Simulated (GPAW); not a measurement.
# A GW run on RbCl (Fm-3m) in GPAW, with inputs changed

What do changed inputs do to GW on RbCl (Fm-3m)?

Method: PBE and many-body steps on it, plane waves, in GPAW 26.7.0.

The database entry behind the starting cell differs from later determinations by our own check (about 0.5 % short), so it need not match the best structure at ambient conditions.

**1. The starting structure**

The structure is cubic, space group Fm-3m (No. 225). The conventional cell has a = 6.548 Å, b = 6.548 Å, c = 6.548 Å, α = 90.00°, β = 90.00°, γ = 90.00°. Nearest to Rb lie 6 Cl at 3.27 Å. Cl has 6 Rb at 3.27 Å nearest. Farther neighbours and most contacts between anions are not listed.

Coordinates:

```xyz
2
Lattice="0.0000 3.2740 3.2740 3.2740 0.0000 3.2740 3.2740 3.2740 0.0000" Properties=species:S:1:pos:R:3 pbc="T T T"
Rb    0.0000    0.0000    0.0000
Cl    3.2740    3.2740    3.2740
```

The cell and positions come from the Crystallography Open Database and are kept as given unless a step says otherwise.

**2. Base**

This step: GPAW 26.7.0; G0W0 on PBE, plane waves, PAW.

G0W0 replaces the xc potential by the self-energy, built once from these orbitals. Only a window of levels is corrected, while the sums run over the empty bands that the input names.

The input, run.py:

```python
import json
import numpy as np
from gpaw.mpi import world
from gpaw.response.g0w0 import G0W0

gw = G0W0('full.gpw',
    filename='gw',
    kpts=[0],
    bands=(6, 10),
    ecut=60,
    nbands=74,
    integrate_gamma='WS',
    ppa=True)
gw.calculate()
res = {mode: {k: v for k, v in r.items() if k != 'sigma_eskwn'}
       for mode, r in gw.all_results.items()}

if world.rank == 0:
    with open('result.json', 'w') as f:
        json.dump(res, f, default=lambda x: x.tolist())
```

Command:

```
$ mpirun -n 4 gpaw python run.py
```

Numbers of over 12 decimals in the logs are rounded to 6 here.

The log of the run:

```text
Using integrator: PointIntegrator
FrequencyGridDescriptor(from 0.000+0.000j to 0.000+27.211j eV, 2 points)
Nonperiodic BCs:  [False False False]
Using integrator: PointIntegrator
FrequencyGridDescriptor(from 0.000+0.000j to 0.000+27.211j eV, 2 points)
Nonperiodic BCs:  [False False False]
  ___  _ _ _
 |   || | | |
 | | || | | |
 |__ ||_____|
 |___|

BZ k-points: Symmetries present (total): 48

  [... matrices ...]
64 k-points: 4 x 4 x 4 Monkhorst-Pack grid + [1/8,1/8,1/8]
8 k-points in the irreducible part of the Brillouin zone
       k-points in crystal coordinates                weights
   0:     0.00000000    0.00000000    0.00000000          1/64
   1:     0.25000000    0.25000000    0.00000000          6/64
   2:     0.25000000    0.25000000    0.25000000          8/64
   3:     0.50000000    0.25000000   -0.25000000          6/64
   4:     0.50000000    0.25000000    0.25000000         12/64
   5:     0.50000000    0.50000000    0.00000000          3/64
   6:     0.50000000    0.50000000    0.25000000         24/64
   7:     0.50000000    0.50000000    0.50000000          4/64

Distributing spins, k-points and bands (1 x 1 x 4) over 4 processes
Number of blocks: 1

Quasi particle states:
k-points (IBZ indices): [0]
Band range: (6, 10)
  [... matrices ...]
Computational parameters:
Plane wave cut-off: 60 eV
Number of bands: 74
Coulomb cutoff: None
Broadening: 0.1 eV

fxc modes: GW
Kernel: RPA
Using Godby-Needs plasmon-pole approximation:
  Fitting energy: i*E0, E0 = 1.000 Hartree
Summing all q:

Calculating screened Coulomb potential
No Coulomb truncation
FrequencyGridDescriptor(from 0.000+0.000j to 0.000+27.211j eV, 2 points)
Removing empty qpoint cache files...

Calculating chi0 body with:
    Ground state adapter containing:
    Number of spins: 1
    Number of kpoints: 64
    Number of irreducible kpoints: 8
    Number of completely occupied states: 8
    Number of partially occupied states: 8
    Occupied states memory: 1.6875 M / cpu

    Linear response parametrization:
    q_c: [0.0, 0.0, 0.0]
    Number of frequency points: 2
    Planewave cutoff: 60.0
    Number of bands: 74
    Number of planewaves: 65
    Broadening (eta): 1e-06
    comm.size: 4
    kncomm.size: 4
    blockcomm.size: 1

    Memory estimate of potentially large arrays:
        chi0_wGG: 0.128937 M / cpu
Integrating chi0 body.

Symmetries of q_c:
    Direct symmetries (Uq -> q): 48
    Indirect symmetries (TUq -> q): 0
In total 48 allowed symmetries.

  [... matrices ...]
8 groups of equivalent kpoints. 87.5% reduction.

Integral kind: response function
Integrating chi0 head and wings.

Symmetries of q_c:
    Direct symmetries (Uq -> q): 48
    Indirect symmetries (TUq -> q): 0
In total 48 allowed symmetries.

  [... matrices ...]
8 groups of equivalent kpoints. 87.5% reduction.

Integral kind: response function wings

Calculating chi0 body with:
    Ground state adapter containing:
    Number of spins: 1
    Number of kpoints: 64
    Number of irreducible kpoints: 8
    Number of completely occupied states: 8
    Number of partially occupied states: 8
    Occupied states memory: 1.6875 M / cpu

    Linear response parametrization:
[... the further q-points ...]

Results:
f:      Occupation numbers
eps:     KS-eigenvalues [eV]
vxc:     KS vxc [eV]
exx:     Exact exchange [eV]
sigma:   Self-energies [eV]
dsigma:  Self-energy derivatives
Z:       Renormalization factors
qp:      QP-energies [eV]

k-point 0 (0): (0.000, 0.000, 0.000)                GW
band       f     eps     vxc     exx   sigma  dsigma       Z      qp
                                                                   GW
   6   1.000  -0.142 -16.253 -20.674   2.338  -0.244   0.804  -1.816
   7   1.000  -0.142 -16.253 -20.674   2.338  -0.244   0.804  -1.816
   8   0.000   4.909  -7.770  -4.173  -2.789  -0.133   0.883   5.623
   9   0.000   7.853  -8.291  -3.953  -2.766  -0.133   0.883   9.240
```

Wall time 12 s (4 MPI ranks of Arm Neoverse V2, shared host); peak memory 1.1 GiB.

Numbers from this step:

| Property | Result |
| --- | --- |
| G0W0 gap on the points computed | 7.439 eV |
| least direct G0W0 gap on the computed points | 7.439 eV |
| Z at the valence top | 0.8039 |
| Z at the conduction bottom | 0.8828 |
| starting gap on the mesh | 5.051 eV |
| k of the valence top | 0, 0, 0 |
| k of the conduction bottom | 0, 0, 0 |

The gap on the mesh goes from 5.05 eV to 7.44 eV, a correction of +2.39 eV.

**3. Fit frequency of the plasmon pole**

run.py: that of step 2 with these lines changed.

```diff
@@ -9,6 +9,7 @@
     bands=(6, 10),
-    ecut=60,
-    nbands=74,
+    ecut=80,
+    nbands=114,
     integrate_gamma='WS',
-    ppa=True)
+    ppa=True,
+    E0=50.0)
 gw.calculate()
```

Command:

```
$ mpirun -n 4 gpaw python run.py
```

The log of the run:

```text
Using integrator: PointIntegrator
FrequencyGridDescriptor(from 0.000+0.000j to 0.000+50.000j eV, 2 points)
Nonperiodic BCs:  [False False False]
Using integrator: PointIntegrator
FrequencyGridDescriptor(from 0.000+0.000j to 0.000+50.000j eV, 2 points)
Nonperiodic BCs:  [False False False]
  ___  _ _ _
 |   || | | |
 | | || | | |
 |__ ||_____|
 |___|

BZ k-points: Symmetries present (total): 48

  [... matrices ...]
64 k-points: 4 x 4 x 4 Monkhorst-Pack grid + [1/8,1/8,1/8]
8 k-points in the irreducible part of the Brillouin zone
       k-points in crystal coordinates                weights
   0:     0.00000000    0.00000000    0.00000000          1/64
   1:     0.25000000    0.25000000    0.00000000          6/64
   2:     0.25000000    0.25000000    0.25000000          8/64
[...]
6:     0.50000000    0.50000000    0.25000000         24/64
   7:     0.50000000    0.50000000    0.50000000          4/64

Distributing spins, k-points and bands (1 x 1 x 4) over 4 processes
Number of blocks: 1

Quasi particle states:
k-points (IBZ indices): [0]
Band range: (6, 10)
  [... matrices ...]
Computational parameters:
Plane wave cut-off: 80 eV
Number of bands: 114
Coulomb cutoff: None
Broadening: 0.1 eV

fxc modes: GW
Kernel: RPA
Using Godby-Needs plasmon-pole approximation:
  Fitting energy: i*E0, E0 = 1.837 Hartree
Summing all q:

Calculating screened Coulomb potential
No Coulomb truncation
FrequencyGridDescriptor(from 0.000+0.000j to 0.000+50.000j eV, 2 points)
Removing empty qpoint cache files...

Calculating chi0 body with:
    Ground state adapter containing:
    Number of spins: 1
    Number of kpoints: 64
    Number of irreducible kpoints: 8
    Number of completely occupied states: 8
    Number of partially occupied states: 8
    Occupied states memory: 1.6875 M / cpu

    Linear response parametrization:
    q_c: [0.0, 0.0, 0.0]
    Number of frequency points: 2
    Planewave cutoff: 80.0
    Number of bands: 114
    Number of planewaves: 113
    Broadening (eta): 1e-06
    comm.size: 4
    kncomm.size: 4
    blockcomm.size: 1

    Memory estimate of potentially large arrays:
        chi0_wGG: 0.389679 M / cpu
Integrating chi0 body.

Symmetries of q_c:
    Direct symmetries (Uq -> q): 48
    Indirect symmetries (TUq -> q): 0
In total 48 allowed symmetries.

  [... matrices ...]
8 groups of equivalent kpoints. 87.5% reduction.

Integral kind: response function
Integrating chi0 head and wings.

Symmetries of q_c:
    Direct symmetries (Uq -> q): 48
    Indirect symmetries (TUq -> q): 0
In total 48 allowed symmetries.

  [... matrices ...]
8 groups of equivalent kpoints. 87.5% reduction.

Integral kind: response function wings

Calculating chi0 body with:
    Ground state adapter containing:
    Number of spins: 1
    Number of kpoints: 64
    Number of irreducible kpoints: 8
    Number of completely occupied states: 8
    Number of partially occupied states: 8
    Occupied states memory: 1.6875 M / cpu

    Linear response parametrization:
[... the further q-points ...]

Results:
f:      Occupation numbers
eps:     KS-eigenvalues [eV]
vxc:     KS vxc [eV]
exx:     Exact exchange [eV]
sigma:   Self-energies [eV]
dsigma:  Self-energy derivatives
Z:       Renormalization factors
qp:      QP-energies [eV]

k-point 0 (0): (0.000, 0.000, 0.000)                GW
band       f     eps     vxc     exx   sigma  dsigma       Z      qp
                                                                   GW
   6   1.000  -0.142 -16.253 -20.674   2.117  -0.199   0.834  -2.063
   7   1.000  -0.142 -16.253 -20.674   2.117  -0.199   0.834  -2.063
   8   0.000   4.909  -7.770  -4.173  -2.854  -0.127   0.887   5.569
   9   0.000   7.853  -8.291  -3.953  -2.889  -0.130   0.885   9.136
```

Run time: 18 s. Hardware: 4 MPI ranks; peak memory 1.1 GiB.

Numbers from this step:

```yaml
g0w0_gap_on_the_points_computed: 7.632 eV
least_direct_g0w0_gap_on_the_computed_points: 7.632 eV
z_at_the_valence_top: 0.8340
z_at_the_conduction_bottom: 0.8870
starting_gap_on_the_mesh: 5.051 eV
k_of_the_valence_top: 0, 0, 0
k_of_the_conduction_bottom: 0, 0, 0
```

Against G0W0 in GPAW (4×4×4 mesh, 74 bands, screening to 60 eV, Godby-Needs plasmon pole), the gap moves by +0.193 eV.

**4. Response cutoff of 2 eV**

run.py: that of step 3 with these lines changed.

```diff
@@ -9,7 +9,6 @@
     bands=(6, 10),
-    ecut=80,
-    nbands=114,
+    ecut=2,
+    nbands=28,
     integrate_gamma='WS',
-    ppa=True,
-    E0=50.0)
+    ppa=True)
 gw.calculate()
```

Command:

```
$ mpirun -n 4 gpaw python run.py
```

The log of the run:

```text
Using integrator: PointIntegrator
FrequencyGridDescriptor(from 0.000+0.000j to 0.000+27.211j eV, 2 points)
Nonperiodic BCs:  [False False False]
Using integrator: PointIntegrator
FrequencyGridDescriptor(from 0.000+0.000j to 0.000+27.211j eV, 2 points)
Nonperiodic BCs:  [False False False]
  ___  _ _ _
 |   || | | |
 | | || | | |
 |__ ||_____|
 |___|

BZ k-points: Symmetries present (total): 48

  [... matrices ...]
64 k-points: 4 x 4 x 4 Monkhorst-Pack grid + [1/8,1/8,1/8]
8 k-points in the irreducible part of the Brillouin zone
       k-points in crystal coordinates                weights
   0:     0.00000000    0.00000000    0.00000000          1/64
   1:     0.25000000    0.25000000    0.00000000          6/64
   2:     0.25000000    0.25000000    0.25000000          8/64
[...]
6:     0.50000000    0.50000000    0.25000000         24/64
   7:     0.50000000    0.50000000    0.50000000          4/64

Distributing spins, k-points and bands (1 x 1 x 4) over 4 processes
Number of blocks: 1

Quasi particle states:
k-points (IBZ indices): [0]
Band range: (6, 10)
  [... matrices ...]
Computational parameters:
Plane wave cut-off: 2 eV
Number of bands: 28
Coulomb cutoff: None
Broadening: 0.1 eV

fxc modes: GW
Kernel: RPA
Using Godby-Needs plasmon-pole approximation:
  Fitting energy: i*E0, E0 = 1.000 Hartree
Summing all q:

Calculating screened Coulomb potential
No Coulomb truncation
FrequencyGridDescriptor(from 0.000+0.000j to 0.000+27.211j eV, 2 points)
Removing empty qpoint cache files...

Calculating chi0 body with:
    Ground state adapter containing:
    Number of spins: 1
    Number of kpoints: 64
    Number of irreducible kpoints: 8
    Number of completely occupied states: 8
    Number of partially occupied states: 8
    Occupied states memory: 1.6875 M / cpu

    Linear response parametrization:
    q_c: [0.0, 0.0, 0.0]
    Number of frequency points: 2
    Planewave cutoff: 2.0
    Number of bands: 28
    Number of planewaves: 1
    Broadening (eta): 1e-06
    comm.size: 4
    kncomm.size: 4
    blockcomm.size: 1

    Memory estimate of potentially large arrays:
        chi0_wGG: 3.0517578125e-05 M / cpu
Integrating chi0 body.

Symmetries of q_c:
    Direct symmetries (Uq -> q): 48
    Indirect symmetries (TUq -> q): 0
In total 48 allowed symmetries.

  [... matrices ...]
8 groups of equivalent kpoints. 87.5% reduction.

Integral kind: response function
Integrating chi0 head and wings.

Symmetries of q_c:
    Direct symmetries (Uq -> q): 48
    Indirect symmetries (TUq -> q): 0
In total 48 allowed symmetries.

  [... matrices ...]
8 groups of equivalent kpoints. 87.5% reduction.

Integral kind: response function wings

Calculating chi0 body with:
    Ground state adapter containing:
    Number of spins: 1
    Number of kpoints: 64
    Number of irreducible kpoints: 8
    Number of completely occupied states: 8
    Number of partially occupied states: 8
    Occupied states memory: 1.6875 M / cpu

    Linear response parametrization:
    q_c: [0.25, 0.25, 0.0]
    Number of frequency points: 2
    Planewave cutoff: 2.0
    Number of bands: 28
    Number of planewaves: 1
    Broadening (eta): 1e-06
    comm.size: 4
    kncomm.size: 4
    blockcomm.size: 1

    Memory estimate of potentially large arrays:
        chi0_wGG: 3.0517578125e-05 M / cpu
Integrating chi0 body.

Symmetries of q_c:
    Direct symmetries (Uq -> q): 8
    Indirect symmetries (TUq -> q): 0
In total 8 allowed symmetries.

  [... matrices ...]
18 groups of equivalent kpoints. 71.875% reduction.

Integral kind: response function

[... 2 further calls ...]

--- the script ended with ---
ValueError: zero-size array to reduction operation maximum which has no identity
```

It took 13 s on 4 MPI ranks; peak memory 0.84 GiB.

The run stopped with an error after 13 s.

The program's words: ValueError: zero-size array to reduction operation maximum which has no identity

The fault put into this input: response cutoff of 2 eV.

**5. The runs together**

Times are wall times on 4 MPI ranks of Arm Neoverse V2, shared host, good to a factor of about two.

| run | mesh | bands | screening cutoff (eV) | DFT gap (eV) | gap on the mesh (eV) | direct (eV) | time |
| --- | --- | --- | --- | --- | --- | --- | --- |
| base | 4×4×4 | 74 | 60 | 5.051 | 7.439 | 7.439 | 12 s |
| fit frequency of the plasmon pole | 4×4×4 | 114 | 80 | 5.051 | 7.632 | 7.632 | 18 s |

**6. Summary of results**

| Item | Value |
| --- | --- |
| base | 7.439 eV |
| fit frequency of the plasmon pole | 7.632 eV |
| known limits | not at the basis limit; no spin-orbit coupling |

Fit frequency of the plasmon pole: +0.193 eV against base (keys changed: ecut_chi, nbands and E0; the shift is their joint effect). Bands and cutoff are finite, so the gap is not at the basis limit. The miss can reach some tenths of an eV and take either sign; the mesh is an error of its own. These stock PAW sets were not made for GW. In the G0W0 runs levels were corrected at 1 k point alone, so a gap called «on the mesh» is the least over those, and an edge elsewhere would be missed. The many-body steps are scalar-relativistic: spin-orbit coupling is not in them.

[Paths, hosts, dates, memory and timing lines, banners, echoed tables and standing remarks are left out of the program output.]

[Logs are printed without paths, hosts, clocks, repeated set-up lines and the standing remarks that a program may print on its own settings, such as how far it seeks lower states.]

[Runs of the session that timed out or met a known fault of the program may be left out.]

[Hosts, paths, dates, database ids (printed as entryN), source tags and the programs' standing remarks are cut or masked in the printed files.]
